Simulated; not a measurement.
## ZrO2 (P2_1/c): V_O, q = 0

Wanted: the geometry of V_O at charge 0 in ZrO2 (P2_1/c), and the states that it brings. We take a cell of 384 host atoms with 1 O taken out.

Method: plane-wave PAW DFT, PBEsol; relaxation and single points of a defect supercell.

## (1) Starting point

The cell holds 383 atoms: 128 Zr and 255 O. Cell: a = 19.033 Å, b = 17.022 Å, c = 19.033 Å, α = 110.9°, β = 113.6°, γ = 108.3°. It derives from ZrO2 (space group P2_1/c). Nearest the centre at fractional (0.501, 0.478, 0.558): Zr250 at 2.05 Å, Zr4 at 2.06 Å, Zr348 at 2.15 Å, O360 at 2.54 Å, O143 at 2.58 Å, O72 at 2.80 Å, O356 at 2.80 Å, O281 at 2.83 Å.

Screening for the image-charge correction: ε∞ = principal values (5.00, 5.46, 5.47), ε0 = principal values (16.87, 21.49, 23.56), computed on the host (DFPT, PBEsol).

The cell's shortest repeat is 17.0 Å.

## (2) Relaxing the atoms, PBEsol

Each atom starts 0.04 Å or so off its site in a random direction. Forces are taken at the zone centre alone.

Contents of q0.relax/input.yaml:

```yaml
crystal:
  lattice:
    - [-6.00460794, 5.21122792, 5.2300441]
    - [4.25120869, -5.21122792, 5.2158191]
    - [6.00460794, 5.21122792, -5.2300441]
  atoms:
    - { symbol: Zr, position: [0.373627, 0.256687, 0.839788] }
    - { symbol: Zr, position: [0.373627, 0.756687, 0.339788] }
    - { symbol: Zr, position: [0.873627, 0.256687, 0.339788] }
    - { symbol: Zr, position: [0.873627, 0.756687, 0.839788] }
    - { symbol: Zr, position: [0.416899, 0.006687, 0.13306] }
    - { symbol: Zr, position: [0.416899, 0.506687, 0.63306] }
    - { symbol: Zr, position: [0.916899, 0.006687, 0.63306] }
    - { symbol: Zr, position: [0.916899, 0.506687, 0.13306] }
    - { symbol: Zr, position: [0.083101, 0.493313, 0.86694] }
    - { symbol: Zr, position: [0.083101, 0.993313, 0.36694] }
    - { symbol: Zr, position: [0.583101, 0.493313, 0.36694] }
    - { symbol: Zr, position: [0.583101, 0.993313, 0.86694] }
    - { symbol: Zr, position: [0.126373, 0.243313, 0.160212] }
    - { symbol: Zr, position: [0.126373, 0.743313, 0.660212] }
    - { symbol: Zr, position: [0.626373, 0.243313, 0.660212] }
    - { symbol: Zr, position: [0.626373, 0.743313, 0.160212] }
    - { symbol: O, position: [0.002436, 0.455663, 0.616751] }
    - { symbol: O, position: [0.002436, 0.955663, 0.116751] }
    - { symbol: O, position: [0.502436, 0.455663, 0.116751] }
    - { symbol: O, position: [0.502436, 0.955663, 0.616751] }
    - { symbol: O, position: [0.338911, 0.205663, 0.203227] }
    - { symbol: O, position: [0.338911, 0.705663, 0.703227] }
    - { symbol: O, position: [0.838911, 0.205663, 0.703227] }
    - { symbol: O, position: [0.838911, 0.705663, 0.203227] }
    - { symbol: O, position: [0.139103, 0.285913, 0.404528] }
    - { symbol: O, position: [0.139103, 0.785913, 0.904528] }
    - { symbol: O, position: [0.639103, 0.285913, 0.904528] }
    - { symbol: O, position: [0.639103, 0.785913, 0.404528] }
    - { symbol: O, position: [0.118615, 0.464087, 0.10319] }
    - { symbol: O, position: [0.118615, 0.964087, 0.60319] }
    - { symbol: O, position: [0.618615, 0.464087, 0.60319] }
    - { symbol: O, position: [0.618615, 0.964087, 0.10319] }
    - { symbol: O, position: [0.381385, 0.035913, 0.89681] }
    - { symbol: O, position: [0.381385, 0.535913, 0.39681] }
    - { symbol: O, position: [0.881385, 0.035913, 0.39681] }
    - { symbol: O, position: [0.881385, 0.535913, 0.89681] }
    - { symbol: O, position: [0.360897, 0.214087, 0.595472] }
    - { symbol: O, position: [0.360897, 0.714087, 0.095472] }
    - { symbol: O, position: [0.860897, 0.214087, 0.095472] }
    - { symbol: O, position: [0.860897, 0.714087, 0.595472] }
    - { symbol: O, position: [0.161089, 0.294337, 0.796773] }
    - { symbol: O, position: [0.161089, 0.794337, 0.296773] }
    - { symbol: O, position: [0.661089, 0.294337, 0.296773] }
    - { symbol: O, position: [0.661089, 0.794337, 0.796773] }
    - { symbol: O, position: [0.497564, 0.044337, 0.383249] }
    - { symbol: O, position: [0.497564, 0.544337, 0.883249] }
    - { symbol: O, position: [0.997564, 0.044337, 0.883249] }
    - { symbol: O, position: [0.997564, 0.544337, 0.383249] }
  supercell: [2, 2, 2]
  defects: [{ vacancy: 257 }]
basis:
  ecutwfc: 420
  xc_grid: 2
hamiltonian:
  xc: pbesol
  pseudopotentials: { kind: paw, paw: { folder: soft_1 }, xc_functional: pbe }
kpoints:
  mp_grid: { grid: [1, 1, 1] }
scf:
  occupations: { method: fixed }
  max_iter: 80
output:
  forces: true
  charged_corrections:
    epsilon: [[5.4, 0.0, 0.17], [0.0, 5.46, 0.0], [0.17, 0.0, 5.07]]
    static_epsilon: [[23.33, 0.0, 1.23], [0.0, 21.49, 0.0], [1.23, 0.0, 17.1]]
    defect_position: [0.501218, 0.477831, 0.558376]
relax:
  f_tol: 0.02
  max_steps: 60
  random_displacement: { amplitude: 0.04, seed: 145 }
checkpoint:
  write: "../q0.relax.run"
  compress: false
  write_wavefunctions: true
  write_every: 100000
```

On the command line:

```
$ dft run input.yaml --threads 32 --pin off --max-ram 84787MiB --backend cuda --events-out ev --progress --plain --runs-dir out --max-vram 78GiB
```

Numbers of over 12 decimals in the logs are rounded to 6 here.

Output:

```text
[... repeated set-up lines and file paths are left out, and long positions are rounded to six places ...]
Engine: dft, aarch64-unknown-linux-gnu
Pseudopotentials: kind: paw
Pseudopotential: Zr, paw, valence charge 12, recommended cutoff 420 eV (normal), soft_1/Zr.paw
Pseudopotential: O, paw, valence charge 6, recommended cutoff 420 eV (normal), soft_1/O.paw
Functional definition: PBEsol
  exchange = pbesol_x
  correlation = pbesol_c
[...]
Crystal: 383 atoms, lattice volume = 4465.227 Å³
Basis set: ecut = 420 eV, 87257 PW (Γ), exchange–correlation on 256×240×256 points (8 copies of the dense FFT grid, shifted against one another)
Bands: 1916, of which v1, the nominal top of the filled ones, is band 1533 counted from 1 (1532 counted from 0)
Symmetry: 1 space group operations
k-points: 1
Non-local potential: Zr, projectors of the file, l = 0: 3, l = 1: 2, l = 2: 2, l = 3: 1
Non-local potential: O, projectors of the file, l = 0: 2, l = 1: 2, l = 2: 1
PAW form: soft (Blöchl's): semilocal exchange-correlation on the pseudo side does not see the compensation charge
PAW frozen core: Zr, regenerated for the run's functional, and the local potential with it (the file was generated under x = pbe(κ = 0.804, μ = 0.219515), c = pbe(β = 0.066725))
PAW frozen core: O, regenerated for the run's functional, and the local potential with it (the file was generated under x = pbe(κ = 0.804, μ = 0.219515), c = pbe(β = 0.066725))
PAW one-centre angular grid: Zr, 590 points (default); XC on 64 Gauss nodes
PAW one-centre angular grid: O, 110 points (default); XC on 64 Gauss nodes
Initial density: superposition of atomic densities (chi_scale 0.1, normalization cell, long waves kept (reshape's long-wave potential 0.26 eV rms))
Initial wavefunctions: pseudopotential atomic-orbital guess
[...]
Functional: x = pbesol(κ = 0.804, μ = 0.123457), c = pbesol(β = 0.046)
SCF iter   1: F=—  HF=-672188.944208 eV  |Δ(HF+E_count)|=         —  Δρ=5.23e-2  dr2=1.17e2  Hψ=5809
preconditioner: auto → Resta (q_TF=auto, 2.563 Å⁻¹)  ε∞=4.1  [insulator: Δε(μ)=1.524 eV  Ē_g=16.784 eV  n_scr=1256 (ndim 8)  ℏωp=29.5 eV  f_vac=0.000  ε∞_Penn≈4.1]
SCF iter   2: F=—  HF=-672178.027492 eV  |Δ(HF+E_count)|=    1.09e1  Δρ=3.08e-2  dr2=3.80e1  Hψ=2942
[...]
SCF iter  10: F=-672173.578522 eV  HF=-672173.578526 eV  |Δ(HF+E_count)|=   8.47e-6  Δρ=1.37e-5  dr2=7.46e-6  Hψ=4928
SCF 1 converged in 10 iterations: F = -672173.578522 eV  dr2 = 7.46e-6
  greatest PAW one-centre occupation: 0.996 electrons in one spin orbital (limit 2), on the Zr atom at site 251 (counted from 0), in its partial waves of l = 0
relax step   1: F+E_penalty+E_count = -672173.57852226 eV  Δ(F+E_penalty+E_count) = +0.000e0 eV  max|allowed force component| = 1.577e0 eV/Å  Δτ_max = 0.0000 Å  (10 SCF iters, dr2 threshold 1.00e-5 eV, accepted)
[... the SCF cycles and remarks between the steps are left out from here to the last step ...]
relax step   2: F+E_penalty+E_count = -672176.97868471 eV  Δ(F+E_penalty+E_count) = -3.400e0 eV  max|allowed force component| = 7.955e-1 eV/Å  Δτ_max = 0.0861 Å  (7 SCF iters, dr2 threshold 1.00e-4 eV, accepted)
relax step   3: F+E_penalty+E_count = -672178.38833582 eV  Δ(F+E_penalty+E_count) = -1.410e0 eV  max|allowed force component| = 9.181e-2 eV/Å  Δτ_max = 0.0747 Å  (6 SCF iters, dr2 threshold 3.95e-5 eV, accepted)
relax step   4: F+E_penalty+E_count = -672178.40345588 eV  Δ(F+E_penalty+E_count) = -1.512e-2 eV  max|allowed force component| = 1.313e-1 eV/Å  Δτ_max = 0.1010 Å  (7 SCF iters, dr2 threshold 5.27e-7 eV, accepted)
relax step   5: F+E_penalty+E_count = -672178.41073905 eV  Δ(F+E_penalty+E_count) = -7.283e-3 eV  max|allowed force component| = 8.316e-2 eV/Å  Δτ_max = 0.0654 Å  (6 SCF iters, dr2 threshold 1.08e-6 eV, accepted)
relax step   6: F+E_penalty+E_count = -672178.41335021 eV  Δ(F+E_penalty+E_count) = -2.611e-3 eV  max|allowed force component| = 2.109e-2 eV/Å  Δτ_max = 0.0190 Å  (5 SCF iters, dr2 threshold 2.77e-6 eV, accepted)
relax step   7: F+E_penalty+E_count = -672178.41352459 eV  Δ(F+E_penalty+E_count) = -1.744e-4 eV  max|allowed force component| = 2.531e-2 eV/Å  Δτ_max = 0.0086 Å  (7 SCF iters, accepted)
relax step   8: F+E_penalty+E_count = -672178.41367489 eV  Δ(F+E_penalty+E_count) = -1.503e-4 eV  max|allowed force component| = 3.005e-2 eV/Å  Δτ_max = 0.0082 Å  (6 SCF iters, accepted)
relax step   9: F+E_penalty+E_count = -672178.41394749 eV  Δ(F+E_penalty+E_count) = -2.726e-4 eV  max|allowed force component| = 2.721e-3 eV/Å  Δτ_max = 0.0031 Å  (4 SCF iters, dr2 threshold 9.03e-7 eV, accepted)
[...]
iter 1 solved again at ethr=1.76e-11 eV; its pass at ethr=3.10e-3 eV (dr2=5.38e-7 eV) is discarded
SCF iter   1: F=—  HF=-672178.413866 eV  |Δ(HF+E_count)|=         —  Δρ=3.64e-6  dr2=5.39e-7  Hψ=6171
SCF iter   2: F=—  HF=-672178.413948 eV  |Δ(HF+E_count)|=   8.16e-5  Δρ=2.07e-6  dr2=1.72e-7  Hψ=2568
SCF iter   3: F=-672178.413948 eV  HF=-672178.413948 eV  |Δ(HF+E_count)|=   2.05e-8  Δρ=1.16e-6  dr2=5.85e-8  Hψ=4862
SCF 10 converged in 3 iterations: F = -672178.413948 eV  dr2 = 5.85e-8
relax step  10: F+E_penalty+E_count = -672178.41394765 eV  Δ(F+E_penalty+E_count) = -1.558e-7 eV  max|allowed force component| = 2.694e-3 eV/Å  Δτ_max = 0.0000 Å  (3 SCF iters, accepted)
[...]
NSCF: frozen V_eff on 1 k-points
the band table was solved once a step of the walk had ended and its energy, with any forces and stress, was formed, with the checks that follow a solve (8134 applications of the Hamiltonian). They found nothing against the state; [...]
SCF converged after 3 iterations
Free energy (F): -672178.413948 eV
Harris-Foulkes:  -672178.413948 eV  (|F-HF|=1.86e-8)
Internal energy: -672178.413948 eV  (E = F + TS)
E sigma→0 (E₀):  -672178.413948 eV
Fermi energy:    13.278182 eV
--- Per-component energies (eV) ---
  E_band       = -11745.238000
  E_kinetic    = 83631.542231
  E_local      = -158229.954017  (includes V_loc(G=0)·N_el)
  E_nonlocal   = 22827.937142
  E_hartree    = 54975.801206
  E_xc         = -37926.041442
  E_vxc        = -46780.154574  (∫ρ·V_xc dr)
  E_paw        = -412397.279403  (= ΣΔE_a)
  E_vpaw       = -23146.405799  (= ΣTr[D̂ρ^β])
  E_aug_tail   = 0.195194  (compensation charges beyond the density's cutoff)
  E_ewald      = -225090.825563
  E_core_change = 30.210705  (= ΣΔE_core)
  E_smearing   = -0.000000  (= −TS)
  E_closure    = 0.000000  (closes the sum)
  Σ components = -672178.413948   (vs F -672178.413948, Δ=0.00e0)
--- Forces (eV/Å), atoms counted from 1 ---
  atom   1  Zr    -0.00006624     0.00089100    -0.00089869
  atom   2  Zr    -0.00063506    -0.00194187     0.00113817
  [... 1 atom left out ...]
  atom   4  Zr    -0.00148214    -0.00146817     0.00025607
  [... 2 atoms left out ...]
  [... 377 more lines of this table ...]
  max |Σ_I F_I| component: 7.04e-5 eV/Å
--- Band table (eV) ---
  k-point 0: bands = ["-36.9008", "-36.8898", "-36.8884", "-36.8871", "-36.8862", "-36.8845", "-36.8840", "-36.8838", "-36.8821", [... rest cut ...]
--- Relaxed structure (10 steps of the walk, 10 accepted, 0 SCFs on fresh bases) ---
  F+E_penalty+E_count = -672178.41394765 eV   max|allowed force component| = 2.694e-3 eV/Å
  atoms:
    - { symbol: Zr, position: [0.186772, 0.128480, 0.419947] }
    - { symbol: Zr, position: [0.186804, 0.378305, 0.169870] }
    [... 1 atom left out ...]
    - { symbol: Zr, position: [0.436881, 0.377919, 0.419781] }
    [... 2 atoms left out ...]
  [... 377 more lines of this table ...]
```

Wall time 36 s (1 × NVIDIA GB200 with 32 threads of Arm Neoverse V2, shared host); peak memory 5.8 GiB; 1.8 min of CPU time.

Relaxation path:

```csv
step,energy less that of the first step (eV),largest force component (eV/Å)
1,0.0000,1.5768
2,-3.4002,0.7955
3,-4.8098,0.0918
4,-4.8249,0.1313
5,-4.8322,0.0832
6,-4.8348,0.0211
7,-4.8350,0.0253
8,-4.8352,0.0300
9,-4.8354,0.0027
10,-4.8354,0.0027
```

The atoms that moved most (Å, from the sites as typed, ahead of the random displacement):

```csv
atom,dx,dy,dz,length
O281,-0.032,-0.060,0.058,0.090
O72,-0.034,-0.042,0.066,0.085
O360,-0.081,0.006,-0.013,0.082
O44,0.025,0.047,-0.014,0.055
O143,0.005,0.035,-0.037,0.051
Zr250,-0.019,-0.021,0.025,0.038
O67,-0.013,0.021,0.028,0.037
O356,0.020,0.011,-0.026,0.034
```

The largest force component ends at 0.0027 eV/Å, within the tolerance of 0.02 eV/Å. The energy fell by 4.84 eV, counted from the randomly displaced start.

The atoms nearest to the centre after the run:

```csv
atom,distance (Å)
Zr250,2.013
Zr4,2.063
Zr348,2.171
O360,2.463
O143,2.530
O72,2.716
O281,2.761
O356,2.774
O44,2.787
```

## (3) Single point

Contents of q0.gamma/input.yaml:

```yaml
crystal:
  checkpoint: "../q0.relax.run"
  host: checkpoint
basis:
  ecutwfc: 420
  xc_grid: 2
hamiltonian:
  xc: pbesol
  pseudopotentials: { kind: paw, paw: { folder: soft_1 }, xc_functional: pbe }
kpoints:
  mp_grid: { grid: [1, 1, 1] }
scf:
  occupations: { method: fixed }
  max_iter: 80
output:
  forces: true
  charged_corrections:
    epsilon: [[5.4, 0.0, 0.17], [0.0, 5.46, 0.0], [0.17, 0.0, 5.07]]
    static_epsilon: [[23.33, 0.0, 1.23], [0.0, 21.49, 0.0], [1.23, 0.0, 17.1]]
    defect_position: [0.501218, 0.477831, 0.558376]
  eigenvalues: true
checkpoint:
  read: "../q0.relax.run"
  write: "../q0.gamma.run"
  compress: false
  write_wavefunctions: false
  write_every: 100000
```

Output:

```text
[...]
crystal.checkpoint: the structure is that of <dir>, a `relax` run, at its step 10: its result, under pbesol at a charge of 0 e; 383 atoms read, 0 with a starting moment; crystal.structure_sha256 for this input is
[...]
device memory: the entry about to start is reckoned to put 19.5 GiB on a device that reports 181.7 GiB free (of which the cap on the GPU budget leaves the run 78.0 GiB)
GPU FFT provider: cuFFT
GPU libraries: cuBLAS 13.8.1, cuFFT 12.4.0, cuSOLVER 12.3.2
GPU matrix products: emulated (plane waves: as basis.precision tells), large ones in fixed point in workspaces of 1.00 GiB
Crystal: 383 atoms, lattice volume = 4465.227 Å³
Basis set: ecut = 420 eV, 87257 PW (Γ), exchange–correlation on 256×240×256 points (8 copies of the dense FFT grid, shifted against one another)
Bands: 1916, of which v1, the nominal top of the filled ones, is band 1533 counted from 1 (1532 counted from 0)
[... 1 set-up line as in the run before ...]
[...]
k-points: 1
[...]
GPU buffer pool allocated for 1966080 grid points (all kernels)
GPU transforms: local potential and band sums: pruned to the plane-wave sphere, on 125×120×125
[...]
SCF iter   1: F=—  HF=-672178.413948 eV  |Δ(HF+E_count)|=         —  Δρ=1.16e-6  dr2=5.87e-8  Hψ=4651
[...]
SCF iter   2: F=-672178.413948 eV  HF=-672178.413948 eV  |Δ(HF+E_count)|=   1.05e-9  Δρ=6.14e-7  dr2=1.72e-8  Hψ=4078
SCF 1 converged in 2 iterations: F = -672178.413948 eV  dr2 = 1.72e-8
[...]
SCF converged after 2 iterations
Free energy (F): -672178.413948 eV
[...]
Internal energy: -672178.413948 eV  (E = F + TS)
E sigma→0 (E₀):  -672178.413948 eV
Fermi energy:    13.278181 eV
[...]
--- Forces (eV/Å), atoms counted from 1 ---
  atom   1  Zr    -0.00006095     0.00088956    -0.00090592
  atom   2  Zr    -0.00062825    -0.00193358     0.00113893
  [... 1 atom left out ...]
  atom   4  Zr    -0.00152836    -0.00149238     0.00028457
  [... 2 atoms left out ...]
  [... 377 more lines of this table ...]
  max |Σ_I F_I| component: 1.35e-5 eV/Å
--- Band table (eV) ---
[...]
```

It took 3.8 s on 1 × NVIDIA GB200 with 32 threads; peak memory 3.6 GiB.

## (4) Single point

The energy is taken again at one point at (¼, ¼, ¼), on the same structure. This run also reports how far each state near the gap is spread.

The sampling is now one point at (¼, ¼, ¼).

q0.quarter/input.yaml, as its differences from q0.gamma/input.yaml of step 3:

```diff
@@ -10,3 +10,3 @@
 kpoints:
-  mp_grid: { grid: [1, 1, 1] }
+  mp_grid: { grid: [1, 1, 1], shift: [0.25, 0.25, 0.25] }
 scf:
@@ -21,5 +21,6 @@
   eigenvalues: true
+  eigenstates: { localisation: true }
 checkpoint:
   read: "../q0.relax.run"
-  write: "../q0.gamma.run"
+  write: "../q0.quarter.run"
   compress: false
```

Output:

```text
[...]
GPU FFT provider: cuFFT
GPU libraries: cuBLAS 13.8.1, cuFFT 12.4.0, cuSOLVER 12.3.2
[...]
Crystal: 383 atoms, lattice volume = 4465.227 Å³
Basis set: ecut = 420 eV, 87257 PW (Γ), exchange–correlation on 256×240×256 points (8 copies of the dense FFT grid, shifted against one another)
Bands: 1916, of which v1, the nominal top of the filled ones, is band 1533 counted from 1 (1532 counted from 0)
[... 1 set-up line as in the run before ...]
[...]
k-points: 1
[...]
GPU buffer pool allocated for 1966080 grid points (all kernels)
[...]
GPU projectors: on the FFT box's points about the atoms, with room for 2000999 of them (8 bands a pass); [...]
[...]
SCF iter   4: F=-672178.440042 eV  HF=-672178.440042 eV  |Δ(HF+E_count)|=   1.25e-7  Δρ=8.05e-7  dr2=2.74e-8  Hψ=10581
SCF 1 converged in 4 iterations: F = -672178.440042 eV  dr2 = 2.74e-8
[...]
SCF converged after 4 iterations
Free energy (F): -672178.440042 eV
[...]
Internal energy: -672178.440042 eV  (E = F + TS)
E sigma→0 (E₀):  -672178.440042 eV
Fermi energy:    13.280378 eV
[...]
--- Forces (eV/Å), atoms counted from 1 ---
  atom   1  Zr     0.00040104     0.00206796    -0.00151774
  atom   2  Zr    -0.00052335    -0.00107561     0.00169471
  [... 1 atom left out ...]
  atom   4  Zr     0.00063201    -0.00185347     0.00184590
  [... 2 atoms left out ...]
  [... 377 more lines of this table ...]
  max |Σ_I F_I| component: 3.83e-5 eV/Å
--- Band table (eV) ---
[...]
```

The job ended after 17 s (1 × NVIDIA GB200 with 32 threads; peak memory 4.6 GiB).

Under PBEsol at one point at (¼, ¼, ¼) the largest force component on this structure is 0.01 eV/Å.

States next to the filling edge at the first k-point, on the run's own zero (eigenstates.tsv). The participation number counts the atoms that a state is spread over, of 383; bands count from 0.

```csv
spin,band,energy (eV),occupation,participation,largest share on,share
both,1527,10.302,2.00,101.9,O213,0.02
both,1528,10.317,2.00,85.3,O90,0.02
both,1529,10.322,2.00,107.2,O118,0.02
both,1530,10.332,2.00,102.4,O262,0.02
both,1531,10.338,2.00,112.1,O191,0.02
both,1532,13.280,2.00,7.5,Zr4,0.21
both,1533,14.124,0.00,191.6,Zr250,0.02
both,1534,14.128,0.00,218.6,Zr202,0.01
both,1535,14.165,0.00,239.6,Zr6,0.01
both,1536,14.170,0.00,245.8,Zr51,0.01
both,1537,14.235,0.00,149.0,Zr250,0.04
```

Under PBEsol at one point at (¼, ¼, ¼), the highest filled state is spread over 8 of 383 atoms, and the lowest empty one, 0.84 eV above it, is spread over 192 of 383 atoms.

## (5) Results

```
charge                                                                 : 0
total moment                                                           : none, the run has no spin polarisation
energy gained in the first finished relaxation of this state as set up : 4.84 eV, from the randomly displaced start
largest displacement from the ideal sites                              : 0.09 Å
atoms nearest to the centre                                            : Zr 2.01, Zr 2.06, Zr 2.17, O 2.46, O 2.53, O 2.72, O 2.76, O 2.77 Å
highest filled state at the first k-point                              : spread over 8 of 383 atoms
lowest empty state at the first k-point                                : 0.84 eV above it, spread over 192 of 383 atoms
```

What this shows: At charge 0 the cell relaxes by 4.84 eV from its start (a figure that depends in part on that start) in its first finished relaxation; after the last one (PBEsol) atoms stand up to 0.09 Å from the ideal sites; at the first k-point the highest filled state is spread over 8 of 383 atoms and the lowest empty one lies 0.84 eV above it. place-levels (PBEsol) holds charge 0 at 0 μB, and puts (+1/0) at 3.03 eV above the valence top, with a gap of 3.60 eV. The energy fell by 4.835 eV from the randomly displaced start; against the sites as typed, O281 ends farthest off, by 0.09 Å. Filled and empty levels lie under 1 eV apart, and no spin-polarised run was made, so a triplet could lie lower. Keep in mind: one k-point off the zone centre stands for the whole zone; PBEsol makes the gap too small and tends to spread out bound carriers.

[Logs are printed without paths, hosts, clocks, repeated set-up lines and the standing remarks that a program may print on its own settings, such as how far it seeks lower states.]

[Hosts, paths, dates, database ids (printed as entryN), source tags and the programs' standing remarks are cut or masked in the printed files.]

[A defect's name tells the site on which it was built; relaxed atoms can leave that site.]

[For some hosts the program warned that the k-mesh of the response run may be too coarse for force constants and the static dielectric constant; such warnings are not shown here.]
